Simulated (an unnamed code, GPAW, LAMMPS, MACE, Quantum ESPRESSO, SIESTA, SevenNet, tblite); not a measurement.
## Liquid 67SiO2-18Na2O-15SrO (mol %) at 2550 K (111 atoms) in GPAW

How near does GPAW come to plane waves for liquid 67SiO2-18Na2O-15SrO (mol %) at 2550 K (111 atoms)?

Main program and level: GPAW 26.7.0; the method is named at each step.

### Step 1. Set-up

The cell holds 111 atoms: 26 Si, 14 Na, 6 Sr and 65 O. Cell: a = 12.686 Å, b = 12.686 Å, c = 12.686 Å, α = 90.0°, β = 90.0°, γ = 90.0°. 111 atoms (26 Si, 14 Na, 6 Sr, 65 O) placed at random at 2.73 g/cm³, melted at 4000 K for 10 ps at fixed volume with the Morse and Coulomb pair potential with partial charges (Pedone, Malavasi, Menziani, Cormack and Segre, J. Phys. Chem. B 110, 11780 (2006)). Snapshot at the end of a hold of 10 ps at 2550 K and zero pressure.

The yardstick, on the same geometry:

```
method                                           : Kohn-Sham DFT, PBE, PAW, plane waves (unnamed code); cutoff 420 eV, Γ point, fermi-dirac smearing of 0.05 eV; PAW set soft_2
r.m.s. force component                           : 2.641 eV/Å
longest force                                    : 15.23 eV/Å
pressure                                         : 1.682 GPa
gap (highest filled to lowest empty level) : 0.2587 eV
SCF cycles                                       : 17
time                                             : 40 s on 4 threads of Arm Neoverse V2, shared host
CPU time                                         : 2.6 min
```

### Step 2. PBE, LCAO dzp, h 0.18 Å

Method: Kohn-Sham DFT, PBE, PAW, atomic orbitals (dzp).

File run.py:

```python
import numpy as np
from ase.io import read
from gpaw import GPAW, FermiDirac
from ase.parallel import parprint as print

atoms = read("structure.xyz")
atoms.calc = GPAW(
    mode="lcao",
    basis="dzp",
    h=0.18,
    xc="PBE",
    kpts={"size": (1, 1, 1), "gamma": True},
    occupations=FermiDirac(0.05),
    maxiter=200,
    symmetry={"point_group": False},
    txt="gpaw.txt",
)
energy = atoms.get_potential_energy(force_consistent=True)
forces = atoms.get_forces()
print(f"energy {energy:.6f} eV")
print("forces (eV/A)")
for i, (a, f) in enumerate(zip(atoms, forces)):
    print(f"{i:4d} {a.symbol:2s} {f[0]:10.5f} {f[1]:10.5f} {f[2]:10.5f}")
print(f"Fermi level {atoms.calc.get_fermi_level():.4f} eV")
for k in range(len(atoms.calc.get_ibz_k_points())):
    for s in range(atoms.calc.get_number_of_spins()):
        e = atoms.calc.get_eigenvalues(kpt=k, spin=s)
        n = np.searchsorted(e, atoms.calc.get_fermi_level())
        print(f"k {k} spin {s} levels about the Fermi level:", np.round(e[max(n - 6, 0):n], 4).tolist(), "|", np.round(e[n:n + 6], 4).tolist())
```

File structure.xyz:

```xyz
111
Lattice="12.68591 0.00000 0.00000 0.00000 12.68591 0.00000 0.00000 0.00000 12.68591" Properties=species:S:1:pos:R:3 pbc="T T T"
Si 6.56724 8.94344 8.60346
Si 4.96831 10.95872 7.61548
Si 5.85670 6.81982 6.01020
Si 10.28840 2.87919 6.62674
Si 6.57739 10.92460 4.56173
Si 4.35571 12.02865 1.03352
Si 1.78161 5.72832 9.31590
Si 4.22669 8.90602 0.81076
Si 0.06698 10.59616 9.08590
Si 9.19043 4.89422 2.37150
Si 11.90433 7.63578 8.94712
Si 2.42314 9.29408 7.66229
Si 8.87240 0.78348 8.20182
Si 10.16370 5.34356 7.97779
Si 6.49468 3.39602 1.78300
Si 6.02758 8.30204 3.33018
Si 1.56519 12.55461 2.79978
Si 8.89714 8.04325 2.30896
Si 1.17649 10.06018 4.78462
Si 3.42418 1.29954 7.78293
Si 2.47172 6.28574 6.68966
Si 1.19666 8.22263 2.23132
Si 4.31841 7.23833 10.60441
Si 2.99958 1.88741 4.73248
Si 5.74253 1.06968 3.21829
Si 8.30521 4.76166 5.26262
Na 10.20620 10.46194 2.95937
Na 9.26642 8.63707 11.46565
Na 6.44419 3.50829 7.44993
Na 11.37634 2.35907 2.94503
Na 9.77982 10.33153 8.03690
Na 12.01356 1.29764 9.26642
Na 9.21669 2.16992 0.03717
Na 0.82344 3.84878 7.40730
Na 0.96324 10.88654 0.15337
Na 8.26309 4.77079 10.71084
Na 3.54698 6.27750 0.20906
Na 10.25427 11.91144 11.37901
Na 11.92970 7.89850 12.03880
Na 2.74663 11.48252 10.42782
Sr 10.90620 11.78153 5.69229
Sr 12.11923 5.11648 4.24775
Sr 2.76210 5.09187 3.52859
Sr 3.66750 3.57210 11.65962
Sr 10.08822 8.15907 5.85138
Sr 6.30211 0.72132 10.57891
O 5.47778 7.35504 4.56896
O 2.74751 12.18126 1.91824
O 1.47613 6.69689 2.18515
O 0.16035 0.50185 2.17018
O 1.71552 10.08644 8.75632
O 2.24033 5.28774 7.96498
O 4.22339 6.36769 6.19364
O 7.87376 1.83172 7.89634
O 6.12374 12.55042 4.27020
O 5.87624 10.49226 8.77966
[... 51 atom lines left out ...]
O 12.37092 9.78794 5.67289
O 6.01528 10.69460 6.33255
O 0.97174 11.41567 3.89990
O 6.81246 2.04294 2.82693
```

On the command line:

```bash
OMP_NUM_THREADS=1 mpirun -np 2 gpaw python run.py > output.txt
```

Log:

```text
energy -685.462443 eV
forces (eV/A)
   0 Si   -3.01785   -0.56712    0.78523
   1 Si   -1.19604    2.28004   -5.35755
   2 Si   -1.09776    1.04500    2.56401
   3 Si   -2.47959   11.64211   -7.03819
   4 Si   -0.29493    3.63443    5.37516
   5 Si   -6.00167    2.78478   -2.46444
   6 Si   -0.06036    1.75528    8.79731
   7 Si   -4.14444    1.55993    2.38382
   8 Si    1.53346   -1.51620    1.05620
   9 Si   -6.31692   -0.19141   -2.37471
  10 Si    0.48298    2.09719    7.88435
  11 Si    3.58722    4.24434   -6.58408
  12 Si    4.30530   -0.36538    1.18482
  13 Si    1.07162    2.11311   -3.99489
  14 Si    3.25166   -4.59408   -5.45059
  15 Si   -5.03128   -2.01818   -0.29418
  16 Si   -3.93692    2.23137    4.93922
  17 Si   -0.68511   -6.24309    2.91800
  18 Si   -5.11954   -0.05017   -0.67930
  19 Si    9.82095    1.05999   -1.63582
  20 Si    4.12935    3.10132    0.18492
  21 Si    1.62994    2.49467   -1.67036
  22 Si    5.15876   -1.95977    6.13334
  23 Si    0.88286   -0.85622    0.08245
[...]
103 O    -6.99303   -2.28815   -3.32168
 104 O     0.38949   -1.44388    0.91352
 105 O     6.03774   -2.63896   -0.36001
 106 O     1.18008   -4.41338   -0.69664
 107 O    -2.09184    0.86036   -0.94005
 108 O    -0.03378    0.85675   -2.18727
 109 O    -1.05546   -0.41882   -0.35703
 110 O     4.64106    4.30506   -1.64240
Fermi level 1.7962 eV
k 0 spin 0 levels about the Fermi level: [1.1332, 1.2777, 1.2871, 1.3163, 1.433, 1.6705] | [1.9213, 3.0991, 3.3418, 3.5497, 3.6625, 3.9439]
```

gpaw.txt:

```text
Input parameters:
  mode=LCAO(),
  basis={'default': 'dzp'},
  h=0.18,
  kpts=MonkhorstPack(size=(1, 1, 1), gamma=True),
  maxiter=200,
  occupations=Occupations(name='fermi-dirac', width=0.05, fixmagmom=False),
  symmetry=Symmetry(point_group=False),
  xc=XC(name='PBE')
Unit cell  # Å
| periodic |         x |         y |         z |   lengths |    angles |
|----------|-----------|-----------|-----------|-----------|-----------|
|      yes | 12.685910 |  0.000000 |  0.000000 | 12.685910 | 90.000000 |
|      yes |  0.000000 | 12.685910 |  0.000000 | 12.685910 | 90.000000 |
|      yes |  0.000000 |  0.000000 | 12.685910 | 12.685910 | 90.000000 |
Number of symmetries: 1
Symmetry operations  # r_c * U_cc + t_c -> r_c
|   | kind |            matrix            |
|---|------|------------------------------|
| 0 |  E   |  1, 0, 0,  0, 1, 0,  0, 0, 1 |
BZ-sampling:
  Number of BZ points: 1
  Number of IBZ points: 1
  Monkhorst-Pack size: [1, 1, 1]
  Monkhorst-Pack shift: [0, 0, 0]
[... lines left out ...]
Reference energy: -918541.517094  # eV
eigensolver:
density mixing:
  MSR1-Mixer
occupation numbers:
  Fermi-Dirac:
    width: 0.0500  # eV
FastPoissonSolver using
    Stencil: 6*3+1=19 point O(h^6) finite-difference Laplacian
xc functional:
  name: PBE with 2 nearest neighbor stencil
interpolation: tri-quintic # 5. degree polynomial
convergence criteria:
- Maximum [total energy] change in last 3 cyles: 0.0005 eV / valence electron
- Maximum integral of absolute [dens]ity change: 0.0001 electrons / valence electron
- Maximum integral of absolute [eigenst]ate change: 4e-08 eV^2 / valence electron
maximum number of iterations: 200
SCF iterations
|iter     |      energy | eigst |  dens |
|---------|-------------|-------|-------|
|iter:   1| -768.838981 |      c|       |
|iter:   2| -747.112782 |      c| -0.82 |
|iter:   3| -686.369305 |      c| -0.87 |
|iter:   4| -695.031066 |      c| -1.39 |
[...]
|iter:  10| -685.590709 |      c| -2.75 |
|iter:  11| -685.425636 |      c| -2.92 |
|iter:  12| -685.467133c|      c| -3.25 |
|iter:  13| -685.423819c|      c| -3.20 |
|iter:  14| -685.463947c|      c| -3.22 |
|iter:  15| -685.427599c|      c| -3.28 |
|iter:  16| -685.429330c|      c| -3.60 |
|iter:  17| -685.440296c|      c| -3.83 |
|iter:  18| -685.430698c|      c| -3.74 |
|iter:  19| -685.435378c|      c| -4.08c|
Converged in 19 steps
Energy contributions relative to reference atoms: (reference = -918541.517094)
Energy contributions:
  Kinetic:         836.139798
  Coulomb:        -710.392959
  Zero:              8.068608
  External:          0.000000
  Xc:             -819.223759
  Entropy:          -0.054131
  Spinorbit:         0.000000
  ----------------------------
  Free energy:    -685.462443
  Extrapolated:   -685.435378
dipole moment: (-57.251183, -0.453951, -43.158608)  # |e|*Ang
Fermi level: 1.796
Eigenvalues  # (at kpt = [0.000, 0.000, 0.000])
| band index |      eig [eV] | occ [0-2] |
|------------|---------------|-----------|
|          0 |       -34.318 |     2.000 |
|        ... |               |           |
|        318 |         1.064 |     2.000 |
|        319 |         1.079 |     2.000 |
[...]
|        333 |         4.276 |     0.000 |
|        ... |               |           |
|        395 |         8.089 |     0.000 |
Gap: 0.251 eV
Transition (v -> c):
  (s=0, k=0, n=325, [0.00, 0.00, 0.00]) -> (s=0, k=0, n=326, [0.00, 0.00, 0.00])
No difference between direct/indirect transitions
```

Banners, paths, timers and routine set-up lines are dropped from the logs unmarked, and long logs keep their key lines alone; longer cuts are marked.

Numbers from this run, and their distance from the reference:

| Item | Value |
| --- | --- |
| r.m.s. force component | 2.974 eV/Å |
| r.m.s. difference of force components | 457.4 meV/Å |
| longest difference of force vectors | 1791 meV/Å |
| force difference over r.m.s. force | 17.32 % |
| slope of forces against the reference's | 1.119 |
| correlation of force components | 0.9937 |
| gap (highest filled to lowest empty level) | 0.2508 eV |
| gap difference | -0.0079 eV |

Length of the force difference by element (eV/Å):

| element | atoms | mean | most |
| --- | --- | --- | --- |
| Na | 14 | 0.11 | 0.23 |
| O | 65 | 0.87 | 1.8 |
| Si | 26 | 0.62 | 1.5 |
| Sr | 6 | 0.15 | 0.23 |

Levels nearest the highest filled one (eV from it): -0.54, -0.39, -0.38, -0.35, -0.24, 0.00, 0.25, 1.43, 1.67, 1.88, 1.99, 2.27.

The surroundings of O65, picked at random, nearest first, numbered as they follow in the input and with coordinates relative to it.

| atom | x | y | z | distance (Å) | Fx | Fy | Fz (eV/Å) |
| --- | --- | --- | --- | --- | --- | --- | --- |
| O65 | 0.00 | 0.00 | 0.00 | 0.00 | 0.44 | -0.06 | 0.27 |
| Si20 | -1.11 | -0.94 | -0.97 | 1.75 | 9.82 | 1.06 | -1.64 |
| O100 | -2.28 | -1.17 | -0.16 | 2.57 | -9.77 | -1.25 | 5.30 |
| Na29 | 1.91 | 1.27 | -1.30 | 2.63 | -0.31 | -0.90 | 0.10 |
| O74 | -0.27 | -2.50 | -0.90 | 2.67 | 0.52 | -0.72 | -0.19 |
| O79 | -1.14 | -0.30 | -2.46 | 2.73 | 1.06 | -0.28 | 1.16 |
| Sr46 | 1.77 | -1.52 | 1.83 | 2.96 | -1.18 | 0.84 | -0.64 |
| Sr44 | -0.87 | 1.33 | 2.91 | 3.32 | 1.20 | -0.60 | -1.53 |
| O54 | 3.34 | -0.41 | -0.85 | 3.47 | -6.92 | 4.26 | 0.15 |

Atoms are counted from 1 here, from 0 in the log.

Forces lie 17 % from the reference's.

Further runs of this program without a result: GPAW PBE, LCAO sz(dzp), h 0.18 Å (cut off at its time limit); GPAW PBE, LCAO szp(dzp), h 0.18 Å (cut off at its time limit).

### Step 3. Outcome

```
force difference from the reference : GPAW PBE, LCAO dzp, h 0.18 Å, 17 %
```

What this shows: The PBE run in local orbitals differs by 17 % (GPAW PBE, LCAO dzp, h 0.18 Å); basis, grid and potentials can all enter. GPAW PBE, LCAO dzp, h 0.18 Å stiffens the forces by a factor of 1.12 while following their directions (correlation 0.994). PBE gaps agree with the reference's 0.259 eV within 0.008 eV. The potentials hold different valence shells: 680 electrons in the reference, 652 in GPAW; this bears on differences. The frame stands for 2550 K, but pressures are static and levels are smeared at 580 K, under the temperature of the frame, which matters where levels are partly filled. The network of bonds at the start is that of the classical potential that made the cell, and needn't be the one that DFT or experiment would give. The electronic-structure runs sample only Γ, in a cell whose shortest periodic width is 13 Å.

[Also dropped from logs without a mark: logging warnings of Python, and SIESTA's first energy breakdown and zero terms.]

[Logs are printed without paths, hosts, clocks, repeated set-up lines and the standing remarks that a program may print on its own settings, such as how far it seeks lower states.]

[Hosts, paths, dates, database ids (printed as entryN), source tags and the programs' standing remarks are cut or masked in the printed files.]

[This study's Quantum ESPRESSO runs used version 7.5.]
